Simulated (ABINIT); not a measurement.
# AlP (F-43m): Bethe-Salpeter spectra with ABINIT, part 2 of 2

Aim: the absorption spectrum of AlP (F-43m) with electron-hole interaction, and what each part of the kernel does.

ABINIT 10.8.3; PBE and many-body steps on it, plane waves. Known limits of the many-body steps: not at the basis limit; coarse k mesh; bindings not settled in the k mesh.

So far. Step 11 (k mesh (8×8×8)): The lowest state lies at 4.031 eV, 0.185 eV under the direct gap. Step 12 (Empty states on the mesh, 10×10×10 mesh, 16 bands): On this mesh the gap is 1.564 eV.

The database entry behind the starting cell differs from later determinations by our own check (0.1 to 0.3 % short, probably kX units), so it need not match the best structure at ambient conditions.

### 13. k mesh (10×10×10)

This step: Bethe-Salpeter equation on PBE with a scissors shift, plane waves, norm-conserving pseudopotentials.

The input, run.abi:

```
acell 3*1.0 Angstrom
rprim 
  -0.000000000000 2.725500000000 2.725500000000
  2.725500000000 -0.000000000000 2.725500000000
  2.725500000000 2.725500000000 -0.000000000000
ntypat 2
znucl 13 15
natom 2
typat 1 2
xred 
  0.000000000000 0.000000000000 0.000000000000
  0.250000000000 0.250000000000 0.250000000000
pp_dirpath "pseudos"
pseudos "Al.upf, P.upf"
ecut 18
ngkpt 10 10 10
nshiftk 1
shiftk 0 0 0
kptopt 1
chksymbreak 0
istwfk *1
occopt 1
irdwfk 1
optdriver 99
bs_calctype 1
mbpt_sciss 0.891 eV
bs_loband 2
nband 5
bs_exchange_term 1
bs_coulomb_term 21
bs_coupling 0
bs_algorithm 1
bs_freq_mesh 0 7 0.05 eV
zcut 0.1 eV
ecuteps 3
ecutwfn 12
inclvkb 2
mdf_epsinf 8.14
irdden 1
indata_prefix "in"
outdata_prefix "out"
tmpdata_prefix "tmp"
```

Started as:

```console
$ OMP_NUM_THREADS=1 mpirun -n 8 abinit run.abi > log
```

It took 2.6 min on 8 MPI ranks of Arm Neoverse V2, shared host; peak memory 0.85 GiB.

Numbers from this step:

| Quantity | Value |
| --- | --- |
| direct gap of the transition levels | 4.216 eV |
| transitions in the window | 3000 |
| first strong exciton (over a fiftieth of the strongest listed) | 4.067 eV |
| lowest state | 4.067 eV |
| binding of the lowest state below the direct gap | 0.1490 eV |
| Coulomb term of one mesh cell | 0.1463 eV |

The binding is 1.0 times the screened Coulomb term of one mesh cell (0.15 eV), so it is not shown settled.

The lowest state lies at 4.067 eV, 0.149 eV under the direct gap.

Mean over the three Cartesian directions of q; broadening 0.1 eV; transition window only. Limits: finite bands, cutoff and mesh; exciton not shown settled in the k mesh. ε₂ against photon energy; read off at these points:

```
photon energy (eV)     BSE  no electron-hole interaction  Kohn-Sham, no shift
             0.000       0                             0                    0
             0.250  0.0092                        0.0074                0.013
             0.500  0.0187                        0.0151               0.0266
             0.750  0.0288                        0.0231               0.0413
             1.000  0.0399                        0.0319               0.0579
             1.250  0.0525                        0.0416               0.0774
             1.500  0.0672                        0.0527                0.101
             1.750  0.0848                        0.0657                0.131
             2.000   0.107                        0.0814                0.171
             2.250   0.135                         0.101                0.226
             2.500   0.172                         0.126                0.309
             2.750   0.224                         0.158                0.444
             3.000   0.300                         0.203                0.706
             3.250   0.421                         0.267                 1.52
             3.500   0.637                         0.367                 3.90
             3.750    1.11                         0.541                 10.3
             4.000    2.92                         0.929                 12.5
             4.250    9.86                          2.22                 27.9
             4.500    18.8                          7.64                 29.8
             4.750    21.6                          11.8                 12.8
             4.850    31.4                          12.0                 11.7
             5.000    25.1                          19.4                 14.6
             5.250    16.7                          25.0                 11.0
             5.350    11.3                          29.6                 8.67
             5.500    7.87                          20.6                 3.54
             5.750    10.4                          11.6                 2.20
             5.800    10.7                          11.7                 2.65
             6.000    7.21                          13.9                 2.72
             6.250    2.39                          8.34                 1.25
             6.500    1.77                          2.25                 1.10
             6.750    2.12                          3.31                 1.09
```

The window of bands is narrower than in the first exciton run, so this row is not like for like with it.

### 14. Empty states on the mesh, 12×12×12 mesh, 16 bands

This step: DFT, PBE, plane waves, norm-conserving pseudopotentials.

The input, run.abi:

```
acell 3*1.0 Angstrom
rprim 
  -0.000000000000 2.725500000000 2.725500000000
  2.725500000000 -0.000000000000 2.725500000000
  2.725500000000 2.725500000000 -0.000000000000
ntypat 2
znucl 13 15
natom 2
typat 1 2
xred 
  0.000000000000 0.000000000000 0.000000000000
  0.250000000000 0.250000000000 0.250000000000
pp_dirpath "pseudos"
pseudos "Al.upf, P.upf"
ecut 18
ngkpt 12 12 12
nshiftk 1
shiftk 0 0 0
kptopt 1
chksymbreak 0
iscf -2
irdden 1
istwfk *1
nband 16
nbdbuf 4
tolwfr 1e-09
nstep 60
prtvol 0
indata_prefix "in"
outdata_prefix "out"
tmpdata_prefix "tmp"
```

Run time: 3.8 s. Hardware: 8 MPI ranks; peak memory 0.45 GiB; 30 s of CPU time.

Numbers from this step:

| Item | Value |
| --- | --- |
| gap | 1.564 eV |
| k of the valence top | 0, 0, 0 |
| k of the conduction bottom | 0.5, 0.5, 0 |
| least direct gap | 3.325 eV |
| k points computed | 72 |
| lowest point of the top converged band, above the valence top | 11.97 eV |

On this mesh the gap is 1.564 eV.

### 15. k mesh (12×12×12)

This step: Bethe-Salpeter equation on PBE with a scissors shift, plane waves, norm-conserving pseudopotentials.

Changes to run.abi since step 14:

```diff
@@ -20,10 +20,21 @@
 chksymbreak 0
-iscf -2
+istwfk *1
+occopt 1
+irdwfk 1
+optdriver 99
+bs_calctype 1
+mbpt_sciss 0.891 eV
+bs_loband 2
+nband 5
+bs_exchange_term 1
+bs_coulomb_term 21
+bs_coupling 0
+bs_algorithm 1
+bs_freq_mesh 0 7 0.05 eV
+zcut 0.1 eV
+ecuteps 3
+ecutwfn 12
+inclvkb 2
+mdf_epsinf 8.14
 irdden 1
-istwfk *1
-nband 16
-nbdbuf 4
-tolwfr 1e-09
-nstep 60
-prtvol 0
 indata_prefix "in"
```

Elapsed: 11 min, on 8 MPI ranks; peak memory 1.4 GiB.

This step gave:

| Property | Result |
| --- | --- |
| direct gap of the transition levels | 4.216 eV |
| transitions in the window | 5184 |
| first strong exciton (over a fiftieth of the strongest listed) | 4.091 eV |
| lowest state | 4.091 eV |
| binding of the lowest state below the direct gap | 0.1249 eV |
| Coulomb term of one mesh cell | 0.1219 eV |

The binding is 1.0 times the screened Coulomb term of one mesh cell (0.12 eV), so it is not shown settled.

The lowest state lies at 4.091 eV, 0.125 eV under the direct gap.

Mean over the three Cartesian directions of q; broadening 0.1 eV; transition window only. Limits: finite bands, cutoff and mesh; exciton not shown settled in the k mesh. ε₂ against photon energy; read off at these points:

```
photon energy (eV)     BSE  no electron-hole interaction  Kohn-Sham, no shift
             0.000       0                             0                    0
             0.250   0.009                        0.0073               0.0128
             0.500  0.0183                        0.0148               0.0261
             0.750  0.0283                        0.0228               0.0405
             1.000  0.0391                        0.0313               0.0567
             1.250  0.0515                        0.0409               0.0757
             1.500  0.0658                        0.0518               0.0987
             1.750  0.0830                        0.0645                0.128
             2.000   0.104                        0.0798                0.166
             2.250   0.131                        0.0987                0.219
             2.500   0.167                         0.122                0.296
             2.750   0.217                         0.154                0.421
             3.000   0.289                         0.197                0.652
             3.250   0.401                         0.258                 1.29
             3.500   0.595                         0.351                 3.25
             3.750   0.997                         0.509                 8.89
             4.000    2.30                         0.840                 16.3
             4.250    7.45                          1.85                 21.5
             4.450    17.9                          4.75                 27.3
             4.500    18.0                          6.24                 26.9
             4.750    27.1                          10.4                 21.8
             5.000    23.1                          20.6                 14.1
             5.250    18.5                          25.8                 6.06
             5.350    15.4                          27.3                 4.29
             5.500    12.7                          24.7                 4.84
             5.750    9.15                          17.0                 2.19
             6.000    3.79                          11.5                 1.99
             6.250    3.36                          4.27                 1.96
             6.500    1.67                          3.34                 1.46
             6.750    1.83                          2.29                 1.01
```

The window of bands is narrower than in the first exciton run, so this row is not like for like with it.

### 16. Triplet (no exchange term)

Changes to run.abi since step 15:

```diff
@@ -15,3 +15,3 @@
 ecut 18
-ngkpt 12 12 12
+ngkpt 4 4 4
 nshiftk 1
@@ -27,5 +27,5 @@
 bs_loband 2
-nband 5
-bs_exchange_term 1
-bs_coulomb_term 21
+nband 6
+bs_exchange_term 0
+bs_coulomb_term 11
 bs_coupling 0
@@ -37,4 +37,3 @@
 inclvkb 2
-mdf_epsinf 8.14
-irdden 1
+irdscr 1
 indata_prefix "in"
```

Run time: 2.9 s. Hardware: 8 MPI ranks; peak memory 0.07 GiB; 22 s of CPU time.

The lowest triplet lies at 3.878 eV; without spin-orbit coupling triplets are dark, so no spectrum is read.

### 17. First band above the last

Changes to run.abi since step 16:

```diff
@@ -26,5 +26,5 @@
 mbpt_sciss 0.891 eV
-bs_loband 2
+bs_loband 7
 nband 6
-bs_exchange_term 0
+bs_exchange_term 1
 bs_coulomb_term 11
@@ -33,3 +33,3 @@
 bs_freq_mesh 0 7 0.05 eV
-zcut 0.1 eV
+zcut 0.15 eV
 ecuteps 3
```

The job ended after 1.6 s (8 MPI ranks; peak memory 0.07 GiB).

The run stopped with an error after 1.6 s.

The program's words: Wrong number of transitions: my_hsize= 0

The fault put into this input: a window without a filled band.

### 18. The runs together

Times are wall times on 8 MPI ranks of Arm Neoverse V2, shared host, good to a factor of about two.

```
                       run      mesh  transitions  broadening (eV)  direct gap (eV)  lowest state (eV)  binding (eV)  mesh cell's term (eV)  tallest peak (eV)  height     time
                  excitons     4×4×4          384              0.1            4.216              3.926         0.290                  0.278               4.15    57.0    2.8 s
           model screening     4×4×4          192              0.1            4.216              3.863         0.353                  0.366               4.10    55.3      2 s
            k mesh (6×6×6)     6×6×6          648              0.1            4.216              3.972         0.244                  0.244               5.15    34.8    5.3 s
            k mesh (8×8×8)     8×8×8         1536              0.1            4.216              4.031         0.185                  0.183               5.00    37.0     28 s
         k mesh (10×10×10)  10×10×10         3000              0.1            4.216              4.067         0.149                  0.146               4.85    31.4  2.6 min
         k mesh (12×12×12)  12×12×12         5184              0.1            4.216              4.091         0.125                  0.122               4.75    27.1   11 min
triplet (no exchange term)     4×4×4          384              0.1            4.216              3.878         0.338                  0.278                  -       -    2.9 s
```

### 19. What came out

```yaml
excitons: lowest state 3.926 eV (not settled in the k mesh)
model_screening: lowest state 3.863 eV (not settled in the k mesh)
k_mesh_6x6x6: lowest state 3.972 eV (not settled in the k mesh)
k_mesh_8x8x8: lowest state 4.031 eV (not settled in the k mesh)
k_mesh_10x10x10: lowest state 4.067 eV (not settled in the k mesh)
k_mesh_12x12x12: lowest state 4.091 eV (not settled in the k mesh)
triplet_no_exchange_term: lowest state 3.878 eV (not settled in the k mesh)
```

On the 4×4×4 mesh the lowest exciton lies at 3.926 eV, 0.290 eV below the direct gap; one cell of the mesh carries a screened Coulomb term of 0.28 eV, so this binding is not shown settled. Between the two densest meshes the binding falls by 0.99 of the fall in the mesh cell's term (the screened Coulomb energy of a charge repeated on the supercell that the mesh stands for). The binding is still 1.0 times that term, so the mesh does not resolve the exciton and no limit can be drawn. Model screening, against «excitons (4×4×4)»: the lowest state moves by −0.063 eV (keys changed: nband, bs_coulomb_term, irdscr, mdf_epsinf and irdden). k mesh (6×6×6), against «model screening (4×4×4)»: the lowest state moves by +0.109 eV (keys changed: ngkpt). k mesh (8×8×8), against «k mesh (6×6×6)»: the lowest state moves by +0.059 eV (keys changed: ngkpt). k mesh (10×10×10), against «k mesh (8×8×8)»: the lowest state moves by +0.036 eV (keys changed: ngkpt). k mesh (12×12×12), against «k mesh (10×10×10)»: the lowest state moves by +0.024 eV (keys changed: ngkpt). Triplet (no exchange term), against «excitons (4×4×4)»: the lowest state moves by −0.048 eV (keys changed: bs_exchange_term). Triplets are dark. A rigid shift treats all transitions alike. In the G0W0 table the openings from the upper filled bands to the empty bands at the same k run from +0.87 to +1.00 eV (median +0.94), where the shift is +0.89 eV, so peaks stand off by such differences. Lines within a few meV of each other can be one level split by numerical noise, or distinct levels. Screening is static and electronic alone, and only transitions inside the band window count. The 4×4×4 mesh is coarse for this cell, which bears on the long-range parts of exchange and screening.

[Paths, hosts, dates, memory and timing lines, banners, echoed tables and standing remarks are left out of the program output.]

[Logs are printed without paths, hosts, clocks, repeated set-up lines and the standing remarks that a program may print on its own settings, such as how far it seeks lower states.]

[Runs of the session that timed out or met a known fault of the program may be left out.]

[Hosts, paths, dates, database ids (printed as entryN), source tags and the programs' standing remarks are cut or masked in the printed files.]

[G0W0 gaps are taken among the corrected bands and points alone; a level outside them can change the order at an edge.]

[Where the unnamed code stands beside ABINIT at settings called matched, ABINIT's density can come from a denser mesh and the files from another edition; pairs whose starting gaps differed by over 0.03 eV were left out, so agreement reads better than it is.]
